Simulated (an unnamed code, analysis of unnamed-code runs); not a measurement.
# The complex V_Na-I_F in NaF (Fm-3m) at charge −1, part 2 of 2

Aim: the structure, spin and electronic states of V_Na-I_F in NaF (Fm-3m) with charge −1. The model is a cell of 54 host atoms with 1 site emptied and 1 I put on a site of the host.

unnamed code; plane-wave PAW DFT, PBEsol; relaxation and single points of a defect supercell at fixed charge in a uniform background.

So far: Starting point; Relaxing the atoms, PBEsol.

## Step 3: Levels and charges at this geometry

Level of this step: plane-wave PAW DFT, PBEsol; single point of a charged defect supercell on the structure relaxed with PBEsol; PAW set soft_1 (unnamed code).

This run also reports how far each state near the gap is spread, and the spin density at the nuclei.

The input, qm1_M2.point/input.yaml:

```yaml
crystal:
  checkpoint: "../qm1_M2.relax_smeared.run"
  host: checkpoint
total_charge: -1
basis:
  ecutwfc: 420
  xc_grid: 2
hamiltonian:
  xc: pbesol
  pseudopotentials: { kind: paw, paw: { folder: soft_1 }, xc_functional: pbe }
kpoints:
  mp_grid: { grid: [1, 1, 1] }
magnetization:
  spin_polarized: true
  initial_magnetization: 2
  spin_locking: { lock_magnetization: hard }
scf:
  occupations: { method: fermi_dirac, width: 0.01 }
  max_iter: 100
output:
  forces: true
  eigenvalues: true
  charged_corrections:
    epsilon: 1.89
    static_epsilon: 5.29
    defect_position: [0.583333, 0.583333, 0.416667]
  eigenstates: { localisation: true }
  populations: true
  efg: {}
  band_densities: [{ bands: [v1, v1] }, { bands: [c1, c1] }]
  write_density: true
  write_potential: true
  volumetric_format: npy
checkpoint:
  read: "../qm1_M2.relax_smeared.run"
  write: "../qm1_M2.point.run"
  compress: false
  write_wavefunctions: false
  write_every: 100000
```

Launch:

```sh
$ dft run input.yaml --threads 4 --pin off --max-ram 7536MiB --backend cpu --events-out ev --progress --plain --runs-dir out
```

Numbers of over 12 decimals in the logs are rounded to 6 here.

The program printed:

```text
[...]
crystal.checkpoint: the structure is that of <dir>, a `relax` run, at its step 15: its result, under pbesol at a charge of -1 e; 53 atoms read, 0 with a starting moment; crystal.structure_sha256 for this input is
I: output.efg is read without spin–orbit coupling, which moves field gradients at and beside such atoms by some per cent and up to a factor of two; PAW files take it under magnetization.noncollinear and magnetization.spin_orbit
[...]
Crystal: 53 atoms, lattice volume = 669.009 Å³
Basis set: ecut = 420 eV, 13107 PW (Γ), exchange–correlation on 144×144×144 points (8 copies of the dense FFT grid, shifted against one another)
Bands: 271, of which v1, the nominal top of the filled ones, is band 217 counted from 1 (216 counted from 0)
Symmetry: 1 space group operations
[...]
k-points: 1
[...]
Stability of the state it starts from, as read at its close in the collinear treatment: not read negative (Ritz values of 1 − χ₀K, real part plus size of imaginary part, from 1.1 to 1.4, by its mixing steps under no symmetry); [...]
Starting moments: Σ|m| = 2 μB on 53 of 53 sites; this step starts from the density that it was given
[...]
SCF iter   1: F=—  HF=-66673.586148 eV  |F-HF|=—  |Δ(HF+E_count)|=         —  Δρ=4.64e-7 (↑3.71e-7 ↓4.64e-7)  dr2=3.92e-9  dr2_m=9.38e-11  M=2.000 μB ∫|m|=2.082 μB  β_m=0.30  ethr=2.86e-12  ⟨swp⟩=5.0  Hψ=1347  notcnv=0
[...]
SCF iter   2: F=-66673.586148 eV  HF=-66673.586148 eV  |F-HF|=5.68e-10  |Δ(HF+E_count)|=  2.47e-10  Δρ=2.70e-7 (↑2.37e-7 ↓2.70e-7)  dr2=1.81e-9  dr2_m=3.34e-11  M=2.000 μB ∫|m|=2.082 μB  ethr=1.00e-12  ⟨swp⟩=6.0  Hψ=2387  notcnv=0
SCF 1 converged in 2 iterations: F = -66673.586148 eV  dr2 = 1.81e-9
[...]
SCF converged after 2 iterations
[...]
Magnetization: 2.0000 μB (218.0000 up, 216.0000 down)
Absolute magnetization: 2.0646 μB (∫|ρ↑−ρ↓|, with the PAW one-centre terms)
[...]
Per-site moments (μB) at R_I (Å): [(0.00328193, 0.896651), (0.0015785, 0.939532), (0.00525607, 0.951036), [... 50 left out ...]
Free energy (F): -66673.586148 eV
[...]
Internal energy: -66673.586148 eV  (E = F + TS)
E sigma→0 (E₀):  -66673.586148 eV
Fermi energy:    5.605061 (↑ 8.218020, ↓ 3.675334) eV
[...]
--- Forces (eV/Å), atoms counted from 1 ---
  atom   1  Na    -0.00020341     0.00010237     0.00002551
  atom   2  F      0.00134340    -0.00131685     0.00015632
  [... 25 atoms left out ...]
  atom  28  I     -0.00111458    -0.00029522     0.00348118
  [... 3 atoms left out ...]
  atom  32  F     -0.00003551    -0.00254517     0.00313671
  atom  33  Na    -0.00003385    -0.00100760     0.00140841
  atom  34  F     -0.00727106     0.00025204    -0.00142529
  atom  35  Na     0.00023586     0.00016406    -0.00179301
  [... 8 atoms left out ...]
  atom  44  F      0.00736052    -0.00006692    -0.00132811
  atom  45  Na    -0.00056784     0.00029756    -0.00251939
  atom  46  F      0.00021589     0.00199295     0.00329704
  atom  47  Na    -0.00019073     0.00092673     0.00107699
  [... 4 atoms left out ...]
  atom  52  Na    -0.00151858     0.00128772     0.00006347
  [... 1 atom left out ...]
  max |Σ_I F_I| component: 2.38e-5 eV/Å
--- PAW observables at the nuclei: V_zz in 10²¹ V/m², potentials from the cell's mean, atoms counted from 1 ---
  [... 54 lines on atoms farther from the defect left out ...]
  atom  28  I  V_zz =  +102.419920   η = 0.2453   by run symmetry: allowed
            electrostatic potential = -8884.274518 V   contact ρ = 1713290.690510 e/Å³   contact ρ_s (e/Å³): all electrons +5.850090, valence +5.847626
  [... 6 lines on atoms farther from the defect left out ...]
  atom  32  F  V_zz =    -3.431346   η = 0.1598   by run symmetry: allowed
[...]
atom  33  Na V_zz =    -0.226692   η = 0.5742   by run symmetry: allowed
[...]
atom  34  F  V_zz =    +4.769247   η = 0.0019   by run symmetry: allowed
[...]
atom  35  Na V_zz =    +0.389078   η = 0.9652   by run symmetry: allowed
[...]
atom  44  F  V_zz =    +4.760679   η = 0.0017   by run symmetry: allowed
[...]
atom  45  Na V_zz =    +0.389833   η = 0.9704   by run symmetry: allowed
[...]
atom  46  F  V_zz =    -3.431507   η = 0.1600   by run symmetry: allowed
[...]
atom  47  Na V_zz =    -0.226444   η = 0.5734   by run symmetry: allowed
[...]
atom  52  Na V_zz =    -0.445484   η = 0.8026   by run symmetry: allowed
[...]
--- Charged-cell corrections in eV (Makov–Payne, q = -1.000 e, ε = 1.890 of the electrons, 5.290 with the ions) ---
[...]
E_corr1          = +1.258024  (monopole, q²α_M/2εL)
  F Makov-Payne    = n/a  (the rows are of the electrons' constant alone; dft place-levels tells what screens the charge)
[...]
--- Band table (eV) ---
[...]
--- Löwdin populations: 53 sites ---
  site symbol       q [e]    m [muB]
     0     Na      8.2380     0.0223
     1      F      7.7462     0.0051
  [... 25 atoms left out ...]
    27      I     16.8708     0.7014
  [... 3 atoms left out ...]
    31      F      7.7563     0.0084
    32     Na      8.2850     0.0370
    33      F      7.6716     0.1341
    34     Na      8.2784     0.0509
  [... 8 atoms left out ...]
    43      F      7.6717     0.1339
    44     Na      8.2784     0.0509
    45      F      7.7563     0.0084
    46     Na      8.2850     0.0370
  [... 4 atoms left out ...]
    51     Na      8.2459     0.0225
  [... 1 atom left out ...]
  spilling = 0.002994 (of n_electrons = 434.000000)
--- Band densities, each state counted as filled ---
  window                                       electrons  max residual (eV)  cut levels
  bands: [v1, v1]                    1.000000 + 1.000000             1.8e-5           0
  bands: [c1, c1]                    1.000000 + 1.000000             5.6e-6           0
```

The job ended after 11 s (4 threads of Arm Neoverse V2, shared host; peak memory 1.3 GiB).

States next to the filling edge at the first k-point, on the run's own zero (eigenstates.tsv). The participation number counts the atoms that a state is spread over, of 53; bands count from 0.

```tsv
spin	band	energy (eV)	occupation	participation	largest share on	share
down	210	1.236	1.00	5.7	F32	0.28
down	211	1.286	1.00	8.4	F46	0.22
down	212	1.291	1.00	4.9	F50	0.39
down	213	1.360	1.00	4.6	F50	0.38
down	214	2.808	1.00	2.7	I28	0.59
down	215	3.403	1.00	3.0	I28	0.54
down	216	3.947	0.00	2.9	I28	0.55
down	217	7.435	0.00	48.6	Na29	0.05
down	218	9.575	0.00	12.2	Na29	0.22
down	219	9.973	0.00	26.8	Na35	0.08
down	220	10.010	0.00	27.2	Na33	0.08
up	212	1.284	1.00	4.8	F50	0.39
up	213	1.353	1.00	4.7	F50	0.37
up	214	2.578	1.00	3.0	I28	0.56
up	215	3.165	1.00	3.0	I28	0.53
up	216	3.212	1.00	3.1	I28	0.51
up	217	7.263	1.00	44.6	Na29	0.07
up	218	9.173	0.00	12.5	Na29	0.22
up	219	9.757	0.00	24.6	Na35	0.09
up	220	9.848	0.00	26.1	Na33	0.08
up	221	9.998	0.00	30.4	F16	0.06
up	222	10.227	0.00	29.9	F8	0.05
```

Under PBEsol at the zone centre alone, the highest filled state is spin up, spread over 45 of 53 atoms, and the lowest empty one, 3.32 eV below it, is spin down, spread over 3 of 53 atoms.

Valence electrons by atom (Löwdin), nearest atoms first, with the excess over far atoms of the same element, which can also hold differences between inequivalent host sites (the log counts sites from 0):

```tsv
atom	distance from the centre (Å)	electrons	excess
I28	0.42	16.871	-
F34	2.71	7.672	-0.076
F44	2.72	7.672	-0.076
Na47	2.76	8.285	0.045
Na33	2.77	8.285	0.045
Na35	2.80	8.278	0.038
Na45	2.81	8.278	0.038
F46	2.98	7.756	0.009
```

The largest moments in the atoms' spheres: I28 0.37, F34 0.14, F44 0.13, Na29 0.01, Na45 0.01, Na35 0.01 μB.

Isotropic hyperfine couplings from the contact spin densities (Fermi contact term with core polarisation, no dipolar part), the largest:

```tsv
atom	isotope	distance from the centre (Å)	contact spin density (e/Å³)	A (MHz)
I28	127I	0.42	5.85	390.3
F34	19F	2.71	1.06	330.0
F44	19F	2.72	1.06	329.7
F22	19F	4.20	0.740	230.6
F12	19F	4.20	0.740	230.6
F10	19F	4.09	0.722	225.1
F24	19F	4.09	0.722	225.0
F26	19F	3.49	0.576	179.7
F16	19F	3.48	0.576	179.7
F40	19F	3.48	0.576	179.7
```

Spin density in the ac plane at fractional y = 0.583, through the centre, with atoms of I within 0.45 Å of it.

Values in e/Å³, 13 rows by 16 columns, each cell a mean:
```
0.00 0.00 0.00 0.00 0.00 0.00 0.00 0.00 0.00 0.00 0.00 0.00 0.00 0.00 0.00 0.00
0.00 0.00 0.00 0.00 0.00 0.00 0.00 0.00 0.00 0.00 0.00 0.00 0.00 0.00 0.00 0.00
0.00 0.00 0.00 0.00 0.00 0.00 0.00 0.00 0.00 0.00 0.00 0.00 0.00 0.00 0.00 0.00
0.00 0.00 0.00 0.00 0.00 0.00 0.00 0.00 0.00 0.00 0.00 0.00 0.00 0.00 0.00 0.00
0.00 0.00 0.00 0.00 0.01 0.01 0.01 0.01 0.01 0.00 0.00 0.00 0.00 0.00 0.00 0.00
0.00 0.00 0.00 0.00 0.01 0.01 0.01 0.02 0.04 0.03 0.01 0.00 0.00 0.00 0.00 0.00
0.00 0.00 0.00 0.00 0.00 0.01 0.01 0.01 0.06 0.07 0.03 0.00 0.00 0.00 0.00 0.00
0.00 0.00 0.00 0.00 0.00 0.00 0.00 0.00 0.00 0.01 0.02 0.00 0.00 0.00 0.00 0.00
0.00 0.00 0.00 0.00 0.00 0.00 0.00 0.00 0.01 0.08 0.17 0.08 0.02 0.00 0.00 0.00
0.00 0.00 0.00 0.00 0.00 0.00 0.00 0.00 0.01 0.03 0.07 0.07 0.02 0.00 0.00 0.00
0.00 0.00 0.00 0.00 0.00 0.00 0.00 0.00 0.00 0.00 0.01 0.00 0.00 0.00 0.00 0.00
0.00 0.00 0.00 0.00 0.00 0.00 0.00 0.00 0.00 0.00 0.00 0.00 0.00 0.00 0.00 0.00
0.00 0.00 0.00 0.00 0.00 0.00 0.00 0.00 0.00 0.00 0.00 0.00 0.00 0.00 0.00 0.00
```
Columns run along a (9.8 Å), rows up along c (9.8 Å). Atoms in or near the plane, at fractional coordinates: I at (0.61, 0.39).

Electrostatic potential energy in the ac plane at fractional y = 0.583, through the centre, with atoms of I within 0.45 Å of it. With pseudopotentials it is smooth inside the atoms' cores, unlike the true potential.

Ten even steps from '0' (-17 eV) to '9' (8 eV), each cell a mean:
```
7778999998667899998777899998
9989999999888999999988999999
9999999999999999999999999999
9997899999998799999998799999
8996589888998579988999669998
7899899866789889986689989987
2479999863578999973148999985
2268999986578999985016899987
7678999998778999998656899998
9888999999888999999888999999
9999999999999888889999999999
9997799999999852247999999999
9997379999999820001699999998
7899889988899830020069999987
2589999876788960042027999985
2268999986678985000006999986
7678999988778998620016899998
9889999999889999986568999999
9999999999999999999999999999
9997899999998799999999999999
8996589988998579988999999988
6899899877789889987789999976
1479999863378999975468999974
3368999974247999986357899987
```
Columns run along a (9.8 Å; values clipped at the 3rd and 97th percentile), rows up along c (9.8 Å). Atoms in or near the plane, at fractional coordinates: I at (0.61, 0.39).

Valence density in the ac plane at fractional y = 0.583, through the centre, with atoms of I within 0.45 Å of it. It is the smooth field of the valence electrons, not physical close to the nuclei.

Ten steps, logarithmic in the rise over the least value, from '_' (0 e/Å³) to '@' (11 e/Å³), each cell a mean:
```
..::..____________..::::..____________::::..____________
__......____________......______________......__________
__..::::::__________..::::::..________..::--::..________
__::--====::..______..--====--..______..::====--::______
__..--==++--::........::==++==::..______::--++==--..____
::..::--==--::..::::::..::====--....::::..::--==--::..::
==--::..::::....::----....::::::..::==++--....::::....--
====::..________..::--::__________..--++++::..________::
::--::..____________....____________..::--::..__________
__......____________________....________......__________
__..::::::..____________....::::::....__....::::..______
__..--====--..__________..::----==--::......::--::..____
__..::==++==::..________..::==++##**==--::..::----::..__
::....--====--....______..::==**@@@@%%++--....::::::..::
==--....::::::....::....__..--++%%@@@@##==::..__......--
====::______..__..::::..__..::--++%%%%##==--..________::
::::::..__________..::..____..::--==++++==--..__________
__......____________......______..::::--::::..__________
__..::::::__________..::::::..______....::::....________
__::--====::..______..--====--..______....::::::..______
__..--==++--::______..::==++==::..______..::----::..____
::..::--==--::....::....::====--....::....::----::....::
==--....::::....::====::..::::::....----::....::::....--
====::__________..--==--..________..::==--..__________::
```
Columns run along a (9.8 Å), rows up along c (9.8 Å). Atoms in or near the plane, at fractional coordinates: I at (0.61, 0.39).

From the caveats of place-levels on the PBEsol run of this state at the zone centre alone, each cut to its opening words:

- charge −1 (2 μB): it parts from the run at its places by a charge that spreads by about 2.7 Å along one vector (1.4 Å or more is wide), by its potential at epsilon 1.89, taken [...]
- charge −1 (2 μB): its only k-point is the zone centre, where a defect's energies can be off by tenths of an eV or more
- charge −1 (2 μB): its alignment with the host at atomic sites is doubtful: the cell is too small to show whether the defect's potential has decayed: take a larger one
- charge −1 (2 μB): the far atoms show a dipole or second moment of the defect's charge, for which the correction takes or leaves out 1.796 eV: further moments aren't read, and [...]
- charge −1 (2 μB): its moments are held at its close (magnetization.spin_locking), by a field of 1.658 eV a Bohr magneton, and its energy and levels are of the state that this [...]

## Step 4: Results

```json
{
 "charge": "−1",
 "total moment": "2.00 μB, locked in the input",
 "energy over the lowest state of this charge, uncorrected": "3.90 eV",
 "energy gained in the first finished relaxation of this state as set up": "5.83 eV, from the randomly displaced start",
 "largest displacement from the ideal sites": "1.57 Å",
 "atoms nearest to the centre": "I 0.42, F 2.71, F 2.72, Na 2.76, Na 2.77, Na 2.80, Na 2.81 Å",
 "correction by place-levels, image charge and alignment (PBEsol)": "-0.04 eV",
 "highest filled state at the first k-point": "spin up, spread over 45 of 53 atoms",
 "lowest empty state at the first k-point": "3.32 eV below it, spin down, spread over 3 of 53 atoms",
 "largest contact hyperfine coupling": "390 MHz (127I, I28)"
}
```

At charge −1 the cell relaxes by 5.83 eV from its start (a figure that depends in part on that start) in its first finished relaxation; after the last one (PBEsol) atoms stand up to 1.57 Å from the ideal sites; at the first k-point the highest filled state is spread over 45 of 53 atoms and the lowest empty one lies 3.32 eV below it. place-levels (PBEsol) holds charge −1 at 0 μB (lowest) and 2 μB (3.80 eV over the lowest), and puts (−1/−2) at 6.27 eV (with band filling) above the valence top, with a gap of 6.20 eV. Another run of this charge, with another spin or start, lies 3.90 eV lower under PBEsol at the zone centre alone, so this is not the ground state. The energy fell by 5.827 eV from the randomly displaced start; against the sites as typed, I28 ends farthest off, by 1.57 Å, once the mean shift is taken out. Limits: sampling at the zone centre alone can move energies of charged and open-shell states by tenths of an eV or more in cells of this size; PBEsol makes the gap too small and tends to spread out bound carriers; spin–orbit coupling, which can matter with heavy atoms, is left out.

[Logs are printed without paths, hosts, clocks, repeated set-up lines and the standing remarks that a program may print on its own settings, such as how far it seeks lower states.]

[Hosts, paths, dates, database ids (printed as entryN), source tags and the programs' standing remarks are cut or masked in the printed files.]

[A defect's name tells the site on which it was built; relaxed atoms can leave that site.]

[For some hosts the program warned that the k-mesh of the response run may be too coarse for force constants and the static dielectric constant; such warnings are not shown here.]
